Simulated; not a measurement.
# Charge state +1 of H_i (antibonding, by N) in Al3GaN4 (Pm), part 2 of 2

Wanted: the geometry of H_i (antibonding, by N) at charge +1 in Al3GaN4 (Pm), and the states that it brings. We take a cell of 96 host atoms with 1 H put in.

Plane-wave PAW DFT, PBEsol; relaxation and single points of a defect supercell at fixed charge in a uniform background.

So far: Set-up; Geometry, PBEsol.

## 3. Single point

Level of this step: plane-wave PAW DFT, PBEsol; single point of a charged defect supercell on the structure relaxed with PBEsol.

Defect states can disperse in a cell of this size, so the energy is taken again at a 2×2×2 shifted mesh, on the relaxed structure. This run also reports how far each state near the gap is spread.

The sampling is now a 2×2×2 shifted mesh.

Contents of qp1.point/input.yaml:

```yaml
crystal:
  checkpoint: "../qp1.relax.run"
  host: checkpoint
total_charge: 1
basis:
  ecutwfc: 420
  xc_grid: 2
hamiltonian:
  xc: pbesol
kpoints:
  mp_grid: { grid: [2, 2, 2], shift: [0.5, 0.5, 0.5] }
scf:
  occupations: { method: fermi_dirac, width: 0.01 }
  max_iter: 60
output:
  forces: true
  eigenvalues: true
  charged_corrections:
    epsilon: [4.99, 4.79, 4.8]
    static_epsilon: [9.98, 8.63, 8.67]
    defect_position: [0.594328, 0.5, 0.673673]
  eigenstates: { localisation: true }
  populations: true
  band_densities: [{ bands: [v1, v1] }, { bands: [c1, c1] }]
  write_density: true
  write_potential: true
  volumetric_format: npy
checkpoint:
  read: "../qp1.relax.run"
  write: "../qp1.point.run"
  compress: false
  write_wavefunctions: false
  write_every: 100000
```

Command:

```
$ dft run input.yaml --threads 4 --pin off --max-ram 7536MiB --backend cpu --events-out ev --progress --plain --runs-dir out
```

Numbers of over 12 decimals in the logs are rounded to 6 here.

The log of the run:

```text
[...]
crystal.checkpoint: the structure is that of <dir>, a `relax` run, at its step 7: its result, under pbesol at a charge of 1 e; 97 atoms read, 0 with a starting moment; crystal.structure_sha256 for this input is
[...]
Crystal: 97 atoms, lattice volume = 1026.364 Å³
Basis set: ecut = 420 eV, 20007 PW (Γ), exchange–correlation on 144×128×150 points (8 copies of the dense FFT grid, shifted against one another)
Bands: 349, of which v1, the nominal top of the filled ones, is band 252 counted from 1 (251 counted from 0)
Symmetry: 1 space group operations
[...]
k-points: 4 of 8 (time reversal used)
[...]
iter 1 solved again at ethr=4.32e-8 eV; its pass at ethr=3.10e-3 eV (dr2=2.18e-4 eV) is discarded
[...]
SCF iter   6: F=-82112.023873 eV  HF=-82112.023873 eV  |F-HF|=2.76e-10  |Δ(HF+E_count)|=   5.92e-9  Δρ=1.83e-7  dr2=3.70e-10  ethr=1.09e-12  ⟨swp⟩=6.0  Hψ=7510  notcnv=0
SCF 1 converged in 6 iterations: F = -82112.023873 eV  dr2 = 3.70e-10
[...]
SCF converged after 6 iterations
Free energy (F): -82112.023873 eV
[...]
Internal energy: -82112.023873 eV  (E = F + TS)
E sigma→0 (E₀):  -82112.023873 eV
Fermi energy:    9.736526 eV
[...]
--- Forces (eV/Å), atoms counted from 1 ---
  atom   1  Al    -0.00024486     0.00213867     0.00145376
  atom   2  Al    -0.00106841    -0.00058347     0.00127126
  [... 70 atoms left out ...]
  atom  73  Al    -0.00224809     0.00257079     0.00056822
  [... 1 atom left out ...]
  atom  75  Al     0.00179521    -0.00406512    -0.00068966
  [... 1 atom left out ...]
  atom  77  N      0.00300486     0.00227506    -0.00157620
  atom  78  N     -0.00555854     0.00101564     0.01134360
  [... 1 atom left out ...]
  atom  80  N      0.00061278     0.00131678     0.00049304
  [... 10 atoms left out ...]
  atom  91  Al     0.00208263     0.00156909    -0.00035013
  atom  92  Ga    -0.00085127     0.00872535    -0.00403904
  atom  93  N      0.00017885    -0.00180012    -0.00059678
  [... 2 atoms left out ...]
  atom  96  N      0.00178894     0.00037440     0.00074249
  atom  97  H      0.00262525     0.00070745     0.00449849
  max |Σ_I F_I| component: 6.22e-5 eV/Å
[...]
F Makov-Payne    = n/a  (the rows are of the electrons' constant alone; dft place-levels tells what screens the charge)
[...]
--- Band table (eV) ---
[...]
[... further k-points left out ...]
--- Löwdin populations: 97 sites ---
  site symbol       q [e]
     0     Al      1.9076
     1     Al      1.9032
  [... 70 atoms left out ...]
    72     Al      1.9023
  [... 1 atom left out ...]
    74     Al      1.9029
  [... 1 atom left out ...]
    76      N      5.9307
    77      N      5.8946
  [... 1 atom left out ...]
    79      N      5.9361
  [... 10 atoms left out ...]
    90     Al      1.9030
    91     Ga     12.2809
    92      N      5.9306
  [... 2 atoms left out ...]
    95      N      5.9361
    96      H      0.6965
  spilling = 0.005453 (of n_electrons = 504.000000)
--- Band densities, each state counted as filled ---
  window                                       electrons  max residual (eV)  cut levels
  bands: [v1, v1]                               2.000000             2.1e-9           0
  bands: [c1, c1]                               2.000000             4.9e-6           0
```

Run time: 2.4 min. Hardware: 4 threads of Arm Neoverse V1, shared host; peak memory 5.8 GiB.

In the SCF lines HF is the Harris–Foulkes energy and dr2 the Hartree energy of the density residual, in eV; the loop may stop once dr2 is under the threshold and the program's other checks hold. Hψ counts applications of the Hamiltonian.

Under PBEsol at a 2×2×2 shifted mesh the largest force component on this structure is 0.01 eV/Å.

States next to the filling edge at the first k-point, on the run's own zero (eigenstates.tsv). The participation number counts the atoms that a state is spread over, of 97; bands count from 0.

```
spin  band  energy (eV)  occupation  participation  largest share on  share
both   246        7.301        2.00           53.5               N47   0.04
both   247        7.322        2.00           47.8               N31   0.04
both   248        7.355        2.00           41.9               N95   0.05
both   249        7.371        2.00           57.1               N87   0.03
both   250        7.543        2.00           57.3               N15   0.03
both   251        7.561        2.00           53.6               N47   0.03
both   252       11.899        0.00           82.7               H97   0.03
both   253       12.380        0.00           83.1              Al66   0.03
both   254       12.547        0.00           36.7               H97   0.11
both   255       12.745        0.00           80.1              Al91   0.03
both   256       12.824        0.00           78.2              Al75   0.03
```

Under PBEsol at the first k-point of a 2×2×2 shifted mesh, the highest filled state is spread over 54 of 97 atoms, and the lowest empty one, 4.34 eV above it, is spread over 83 of 97 atoms.

Löwdin populations of the atoms near the centre, and their excess over far atoms of the same element, which can also hold differences between inequivalent host sites (the log counts sites from 0):

```
atom  distance from the centre (Å)  electrons  excess
 H97                          0.16      0.696       -
 N78                          0.91      5.895  -0.047
Al91                          1.99      1.903  -0.007
Al75                          1.99      1.903  -0.007
Al73                          1.99      1.902  -0.007
 N93                          2.34      5.931  -0.011
 N77                          2.35      5.931  -0.011
 N96                          2.70      5.936  -0.005
```

Smooth density of the highest filled band in the ac plane at fractional y = 0.500, through the centre, with atoms of Al and N and H within 0.45 Å of it.

Ten steps, logarithmic in the rise over the least value, from '0' (0.00 × 1e-2 Å⁻³) to '9' (3.12 × 1e-2 Å⁻³), each cell a mean:
```
2321003688642011100136886411
0000014799742000000147997420
0100014799642000000147986420
1110013566421001000134664210
1110001222100000000012221000
0000000000000000000000000000
0000000000000000000000000000
2222100111000001110001110001
4664210010000023321000000001
5775210000000034531000000002
5764200122100013321000111002
4543101355421000100013443101
2221002578632000000024675311
0000003699632000000136896420
0000003688631000000136885310
1110002455421011000024553100
1110000111100010000001211000
0000000000000000000000000000
0000000011000000000000000000
2332110111100122211001110001
5665321111000245543101110003
6887420000001467764200000013
6876420122101367764201221013
4554212455420134432124553102
```
Columns run along a (10.1 Å), rows up along c (10.8 Å). Atoms in or near the plane, at fractional coordinates: Al at (0.25, 0.08), Al at (0.00, 0.42), N at (0.06, 0.08), N at (0.31, 0.42), Al at (0.25, 0.58), Al at (0.00, 0.92), N at (0.06, 0.58), N at (0.31, 0.92), Al at (0.75, 0.08), Al at (0.50, 0.42), N at (0.56, 0.08), N at (0.81, 0.42), Al at (0.76, 0.58), Al at (0.50, 0.92) and more.

Smooth density of the lowest empty band in the ac plane at fractional y = 0.500, through the centre, with atoms of Al and N and H within 0.45 Å of it.

Ten even steps from '0' (0.02 × 1e-2 Å⁻³) to '9' (4.55 × 1e-2 Å⁻³), each cell a mean:
```
0000000010000000000000100000
0000000254100000000003731000
0000000155100000000003961000
0000000000000000000000110000
0000000000000000012211000000
0000000000000001234331000000
0000000000000001465421000000
0000000000000000233221000000
0000000000000026510110000000
1321000000000039930000000000
1220000000000001210000000000
0000000000001210000000000000
0000000022001111100000110000
0000000269400000100002631000
0000000146300000000001531000
0000000000000000000000000000
0000011000000000000000000000
0000011000000000000000000000
0000000000000000000000000000
0000000000000000000000000000
0000000000000000000000000000
1321000000000013200000000000
1310000000000012100000000000
0000000000000000000000000000
```
Columns run along a (10.1 Å), rows up along c (10.8 Å). Atoms in or near the plane, at fractional coordinates: Al at (0.25, 0.08), Al at (0.00, 0.42), N at (0.06, 0.08), N at (0.31, 0.42), Al at (0.25, 0.58), Al at (0.00, 0.92), N at (0.06, 0.58), N at (0.31, 0.92), Al at (0.75, 0.08), Al at (0.50, 0.42), N at (0.56, 0.08), N at (0.81, 0.42), Al at (0.76, 0.58), Al at (0.50, 0.92) and more.

Electrostatic potential energy in the ac plane at fractional y = 0.500, through the centre, with atoms of Al and N and H within 0.45 Å of it. With pseudopotentials it is smooth inside the atoms' cores, unlike the true potential.

Values in eV, 13 rows by 16 columns, each cell a mean:
```
 -3   0  10   9 -17 -25   1  -4  -3   0  10   9 -17 -24   1  -4
 -3   1  10  10 -10 -17   3  -4  -4   1  10  10 -10 -17   3  -4
  8  11  11  11  11  12  11   8   7  10  11  10  11  12  11   8
 11  12  11   9  10  12  12  10   8 -10   5   9  10  11  12  11
 -2  -5   6  -3  -4   4  11  10  -7 -28   1  -2  -4   1  10  10
-25 -32  -1  -3  -1  -1  10   9 -18 -30   1  -6   1  -5   8  10
 -3   3   9   3  -5  -5   7  -1  -4   3   9   4  -5  -4   7   0
  0  -3   9  10 -23 -36  -2  -4  -1  -3   9  10 -24 -37  -2  -4
 -1   6  11  10   8   6   8   0  -1   6  11  11   6   4   9   0
 11  12  12  11  11  12  12  10  11  12  12  11  11  12  12  10
 10  10  10   4   3   9  11  10   9  10  10   4   4   9  11  11
-21 -29   0  -4  -2  -1  10  10 -21 -29   0  -4  -2  -1  10  10
 -9 -11   5  -3  -3   3  10   7  -9 -11   5  -3  -3   3  10   8
```
Columns run along a (10.1 Å; values clipped at the 3rd and 97th percentile), rows up along c (10.8 Å). Atoms in or near the plane, at fractional coordinates: Al at (0.25, 0.08), Al at (0.00, 0.42), N at (0.06, 0.08), N at (0.31, 0.42), Al at (0.25, 0.58), Al at (0.00, 0.92), N at (0.06, 0.58), N at (0.31, 0.92), Al at (0.75, 0.08), Al at (0.50, 0.42), N at (0.56, 0.08), N at (0.81, 0.42), Al at (0.76, 0.58), Al at (0.50, 0.92) and more.

From the caveats of place-levels on the PBEsol run of this state at a 2×2×2 shifted mesh, each cut to its opening words:

- charge +1: it parts from the run at its places by a charge that spreads by about 3.9 Å along one vector (1.9 Å or more is wide), by its potential at epsilon [4.99, 4.79, [...]

## 4. What came out

- charge: +1
- total moment: none, the run has no spin polarisation
- energy gained in the first finished relaxation of this state as set up: 3.51 eV, from the start as set up
- largest displacement from the places given at the start: 0.16 Å
- neighbours of H97: N 1.05, Al 1.99, Al 1.99, Al 2.09, N 2.23, N 2.23 Å
- highest filled state at the first k-point: spread over 54 of 97 atoms
- lowest empty state at the first k-point: 4.34 eV above it, spread over 83 of 97 atoms

What this shows: At charge +1 the cell relaxes by 3.51 eV from its start (a figure that depends in part on that start) in its first finished relaxation; after the last one (PBEsol) atoms stand up to 0.16 Å from the places given at the start; at the first k-point the highest filled state is spread over 54 of 97 atoms and the lowest empty one lies 4.34 eV above it. place-levels (PBEsol) holds charge +1 at 0 μB, and puts (+1/0) at 2.95 eV (no change of the lowest state) above the valence top, with a gap of 3.48 eV. The energy fell by 3.515 eV from the randomly displaced start; against the sites as typed, Al91 ends farthest off, by 0.16 Å, once the mean shift is taken out. Against a neutral run at the same places, place-levels reads the difference in charge as wide (3.89 Å where it is widest against the cell, wide from 1.88 Å); the carrier so read can be that of either run. What this leaves open: PBEsol makes the gap too small and tends to spread out bound carriers.

[Logs are printed without paths, hosts, clocks, repeated set-up lines and the standing remarks that a program may print on its own settings, such as how far it seeks lower states.]

[Hosts, paths, dates, database ids (printed as entryN), source tags and the programs' standing remarks are cut or masked in the printed files.]

[A defect's name tells the site on which it was built; relaxed atoms can leave that site.]

[For some hosts the program warned that the k-mesh of the response run may be too coarse for force constants and the static dielectric constant; such warnings are not shown here.]
